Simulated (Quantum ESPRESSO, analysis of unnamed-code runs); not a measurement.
# Sr_i in SrAl2S4 (Cccm): configuration coordinates (+2/+1) (Quantum ESPRESSO)

How strongly does a change of charge (+2/+1) at Sr_i couple to the lattice of SrAl2S4 (Cccm)? Model: a cell of 56 host atoms with 1 Sr put in.

Program: Quantum ESPRESSO 7.5. Level of theory: Quantum ESPRESSO plane-wave DFT, PBEsol, GBRV 1.5 PBEsol potentials; two charge states of a defect supercell and the line between their minima. Results are calculated unless marked as measured.

Report form: the programs' logs are mostly left out.

**1. Starting point**

The cell holds 57 atoms: 9 Sr, 16 Al and 32 S. Cell: a = 14.691 Å, b = 11.974 Å, c = 11.935 Å, α = 75.8°, β = 52.2°, γ = 52.0°. It derives from SrAl2S4. Nearest the centre at fractional (0.111, 0.111, 0.889): Sr57 at 0.01 Å, S27 at 2.93 Å, S30 at 2.94 Å, Sr3 at 2.97 Å, Sr2 at 2.98 Å, S45 at 3.02 Å, S46 at 3.03 Å, S42 at 3.21 Å. The cell carries charge +2.

The host's cell was relaxed beforehand at this level; the supercell's shortest repeat is 11.8 Å, and it is sampled at the zone centre.

**2. Relaxation at charge +2**

Each charge is relaxed from slightly displaced atoms, without symmetry and at a held total moment; a net charge is offset by a uniform background.

File pw.in:

```
&CONTROL
  calculation = 'relax'
  prefix = 'pwscf'
  outdir = './tmp'
  pseudo_dir = './pseudo'
  tprnfor = .true.
  disk_io = 'low'
  nstep = 90
  forc_conv_thr = 0.00047
  etot_conv_thr = 0.0001
/
&SYSTEM
  ibrav = 0
  A = 14.69146744
  nat = 57
  ntyp = 3
  ecutwfc = 45
  ecutrho = 360
  nbnd = 172
  occupations = 'smearing'
  smearing = 'fd'
  degauss = 0.00073499
  tot_charge = 2
  nosym = .true.
/
&ELECTRONS
  conv_thr = 6d-08
  electron_maxstep = 100
  mixing_beta = 0.5
/
&IONS
  ion_dynamics = 'bfgs'
/
ATOMIC_SPECIES
Sr    87.6200 sr_pbesol_v1.uspp.F.UPF
Al    26.9815 al_pbesol_v1.uspp.F.UPF
S     32.0600 s_pbesol_v1.4.uspp.F.UPF
CELL_PARAMETERS alat
   0.0000000000    0.7055888560    0.7086214552
   0.4026565970    0.0000000000    0.7086214552
   0.4026565970    0.7055888560    0.0000000000
ATOMIC_POSITIONS alat
Sr     0.4026578529    0.3530994474    0.8854969241
Sr     0.6030756005    0.7051246367    0.8847643471
Sr     0.2013897051    0.7069572168    0.8852742758
Sr     0.4020230916    1.0588834131    0.8861412010
Sr     0.4027642250    0.3518444194    0.5314362253
Sr     0.6046948005    0.7042164119    0.5309988654
Sr     0.1993871485    0.7042722369    0.5295856785
Sr     0.4024165687    1.0570892201    0.5317430526
[... 45 atom lines left out ...]
S      0.5026354165    0.8809098394    0.5918942635
S      0.5047575722    0.8805015100    1.2999584073
S      0.7040037185    1.2329824957    1.3009216691
Sr     0.4026326607    0.7056617982    0.1563715316
K_POINTS gamma
```

On the command line:

```
> OMP_NUM_THREADS=1 mpirun -n 4 pw.x -in pw.in > pw.out
```

Run time: 25 min. Hardware: 4 MPI ranks of Intel Xeon Platinum 8488C (Sapphire Rapids), shared host; peak memory 3 GiB; 1.7 h of CPU time.

The steps of the relaxation (22 of 26):

```csv
step,energy less that of the first step (eV)
0,0.0000
1,-0.5015
2,-0.8391
4,-1.4233
5,-1.5516
6,-1.6579
7,-1.7116
8,-1.7335
10,-1.7660
11,-1.7775
12,-1.7845
13,-1.7898
14,-1.7944
15,-1.7981
17,-1.8042
18,-1.8065
19,-1.8079
20,-1.8086
21,-1.8092
23,-1.8101
24,-1.8104
25,-1.8106
```

The atoms that moved most (Å):

```csv
atom,dx,dy,dz,length
Sr3,0.568,-0.021,0.001,0.568
Sr2,-0.567,0.006,0.008,0.567
Sr57,-0.005,-0.002,0.296,0.296
S38,0.001,0.011,-0.121,0.121
S27,0.011,-0.020,0.112,0.114
S44,-0.007,0.109,-0.011,0.109
S34,0.012,0.009,-0.108,0.109
S46,-0.033,0.094,-0.012,0.100
```

Levels next to the filling edge at the end (bands from 1, the run's own zero):

```csv
spin,band,energy (eV),filled by count
both,160,4.610,yes
both,161,4.679,yes
both,162,4.727,yes
both,163,4.753,yes
both,164,4.756,yes
both,165,7.955,no
both,166,8.694,no
both,167,8.761,no
both,168,8.877,no
both,169,8.950,no
```

First to last step the energy falls by 1.811 eV; the largest move, 0.57 Å, is that of Sr3 and 1 other atom alike.

**3. Relaxation at charge +1**

The state with one electron more starts from the ideal cell with other random displacements.

File pw.in:

```
&CONTROL
  calculation = 'relax'
  prefix = 'pwscf'
  outdir = './tmp'
  pseudo_dir = './pseudo'
  tprnfor = .true.
  disk_io = 'low'
  nstep = 90
  forc_conv_thr = 0.00047
  etot_conv_thr = 0.0001
/
&SYSTEM
  ibrav = 0
  A = 14.69146744
  nat = 57
  ntyp = 3
  ecutwfc = 45
  ecutrho = 360
  nbnd = 173
  occupations = 'smearing'
  smearing = 'fd'
  degauss = 0.00073499
  nspin = 2
  starting_magnetization(1) = 0.05
  starting_magnetization(2) = 0.1667
  starting_magnetization(3) = 0.0833
  tot_magnetization = 1
  tot_charge = 1
  nosym = .true.
/
&ELECTRONS
  conv_thr = 6d-08
  electron_maxstep = 100
  mixing_beta = 0.3
/
&IONS
  ion_dynamics = 'bfgs'
/
ATOMIC_SPECIES
Sr    87.6200 sr_pbesol_v1.uspp.F.UPF
Al    26.9815 al_pbesol_v1.uspp.F.UPF
S     32.0600 s_pbesol_v1.4.uspp.F.UPF
CELL_PARAMETERS alat
   0.0000000000    0.7055888560    0.7086214552
   0.4026565970    0.0000000000    0.7086214552
   0.4026565970    0.7055888560    0.0000000000
ATOMIC_POSITIONS alat
Sr     0.4031209319    0.3522438050    0.8856309148
Sr     0.6028533603    0.7043472141    0.8871403981
Sr     0.2008105442    0.7058866619    0.8857423190
[... 23 atom lines left out ...]
S      0.1056324199    0.6421005878    0.7080802070
[... 2 atom lines left out ...]
S      0.6977196383    0.7657028185    0.7086606619
[... 14 atom lines left out ...]
S      0.1000725895    0.1757488800    0.1187079653
[... 11 atom lines left out ...]
Sr     0.4042129677    0.7058536285    0.1577046553
K_POINTS gamma
```

Run time: 48 min. Hardware: 4 MPI ranks; peak memory 3.3 GiB; 3.2 h of CPU time.

Step by step (22 of 29):

```csv
step,energy less that of the first step (eV)
0,0.0000
1,-0.4379
3,-1.0712
4,-1.3331
5,-1.4506
7,-1.5851
8,-1.6058
9,-1.6218
11,-1.6493
12,-1.6574
13,-1.6627
15,-1.6715
16,-1.6755
17,-1.6789
19,-1.6826
20,-1.6834
21,-1.6841
23,-1.6850
24,-1.6852
25,-1.6854
27,-1.6857
28,-1.6858
```

The atoms that moved most (Å):

```csv
atom,dx,dy,dz,length
Sr3,0.611,-0.007,-0.004,0.611
Sr2,-0.587,0.016,-0.025,0.588
Sr57,-0.023,-0.006,0.282,0.283
S41,-0.066,-0.106,-0.011,0.125
S34,-0.016,-0.001,-0.122,0.123
S38,0.020,0.020,-0.114,0.118
S47,0.058,-0.090,-0.026,0.110
S27,0.046,0.027,0.093,0.108
```

Levels next to the filling edge at the end (bands from 1, the run's own zero):

```csv
spin,band,energy (eV),filled by count
up,161,4.657,yes
up,162,4.696,yes
up,163,4.712,yes
up,164,4.723,yes
up,165,7.872,yes
up,166,8.625,no
up,167,8.719,no
up,168,8.850,no
up,169,8.932,no
up,170,8.960,no
down,160,4.588,yes
down,161,4.660,yes
down,162,4.699,yes
down,163,4.714,yes
down,164,4.726,yes
down,165,8.396,no
down,166,8.643,no
down,167,8.737,no
down,168,8.901,no
down,169,8.948,no
```

From the first step to the last the energy fell by 1.686 eV, and the largest move was 0.61 Å (Sr3).

**4. Single points along the line**

The straight line between the two minima reduces the change of structure to one coordinate; points past both ends test how harmonic the wells are.

R(λ) = R₀ + λ (R₁ − R₀), centre of mass held: λ = 0 is the minimum of charge +1, λ = 1 that of charge +2. One of the runs, charge +2 at λ = 0:

File pw.in:

```
&CONTROL
  calculation = 'scf'
  prefix = 'pwscf'
  outdir = './tmp'
  pseudo_dir = './pseudo'
  tprnfor = .true.
  disk_io = 'low'
/
&SYSTEM
  ibrav = 0
  A = 14.69146744
  nat = 57
  ntyp = 3
  ecutwfc = 45
  ecutrho = 360
  nbnd = 172
  occupations = 'smearing'
  smearing = 'fd'
  degauss = 0.00073499
  tot_charge = 2
  nosym = .true.
/
&ELECTRONS
  conv_thr = 6d-08
  electron_maxstep = 100
  mixing_beta = 0.5
  startingpot = 'file'
  startingwfc = 'file'
/
ATOMIC_SPECIES
Sr    87.6200 sr_pbesol_v1.uspp.F.UPF
Al    26.9815 al_pbesol_v1.uspp.F.UPF
S     32.0600 s_pbesol_v1.4.uspp.F.UPF
CELL_PARAMETERS alat
   0.0000000000    0.7055888560    0.7086214552
   0.4026565970    0.0000000000    0.7086214552
   0.4026565970    0.7055888560    0.0000000000
ATOMIC_POSITIONS alat
Sr     0.4025434639    0.3493988044    0.8854641631
Sr     0.5628725689    0.7054598697    0.8854704781
[... 24 atom lines left out ...]
S      0.1087375028    0.6439563839    0.7144421554
[... 2 atom lines left out ...]
S      0.6965443425    0.7668967979    0.7144388503
[... 11 atom lines left out ...]
S      0.7044523568    0.8769317918    0.9477092166
[... 2 atom lines left out ...]
S      0.1007772627    0.1714318382    0.1145927459
S      0.3018154906    0.5338610718    0.1146099604
[... 10 atom lines left out ...]
Sr     0.4026547341    0.7054382398    0.1769069053
K_POINTS gamma
```

Wall time 86 s (4 MPI ranks); peak memory 2.8 GiB.

Energies over each state's relaxed minimum (eV):

```csv
λ,Q (amu½ Å),charge +2,charge +1
-0.4,-0.378,0.0660,0.0053
0,0.000,0.0335,0.0000
0.5,0.473,0.0082,0.0073
1,0.945,0.0000,0.0303
1.4,1.323,0.0060,0.0601
```

The 8 points took 17 min together.

**5. Configuration-coordinate diagram**

Each curve is fitted by a parabola E = ½ Ω² Q² through its minimum; S = relaxation energy / ħΩ.

ΔQ = 0.945 amu½ Å, ΔR = 0.155 Å, modal mass 37.1 amu.

```csv
state,ħΩ (meV),relaxation energy (eV),S,largest miss (meV)
charge +2,17.7,0.034,1.89,0.6
charge +1,16.9,0.030,1.79,0.4
```

**6. Outcome**

| Item | Value |
| --- | --- |
| ΔQ | 0.95 amu½ Å |
| relaxation energy of charge plus 2 | 0.03 eV |
| relaxation energy of charge plus 1 | 0.03 eV |
| Huang–Rhys factor of charge plus 1 | 1.8 |

The change of charge moves the atoms by ΔQ = 0.95 amu½ Å, and the cell's lattice takes up 0.03 eV (charge +2) and 0.03 eV (charge +1). From the minimum of charge +1 to that of charge +2 the largest moves are 0.03 to 0.04 Å, by 8 S and 2 Sr atoms, 2.9 to 3.6 Å from the defect's centre. These are differences at fixed charge from uncorrected cell energies; ions beyond the cell can't answer, so in an ionic host they are too small. No level is placed here, since that needs the host's edges and a correction. The runs told in this session's steps took 1.5 h of wall time together, on 4 MPI ranks. Limits: one start from small random displacements, which can miss a deeper distorted minimum; one cell of 57 atoms at the zone centre, images 11.8 Å apart; that one point can miss the host's band edges, so a level near an edge may be bound by the sampling alone; PBEsol makes the gap too small and tends to spread out bound carriers.

[Logs are printed without paths, hosts, clocks, repeated set-up lines and the standing remarks that a program may print on its own settings, such as how far it seeks lower states.]

[Hosts, paths, dates, database ids (printed as entryN), source tags and the programs' standing remarks are cut or masked in the printed files.]
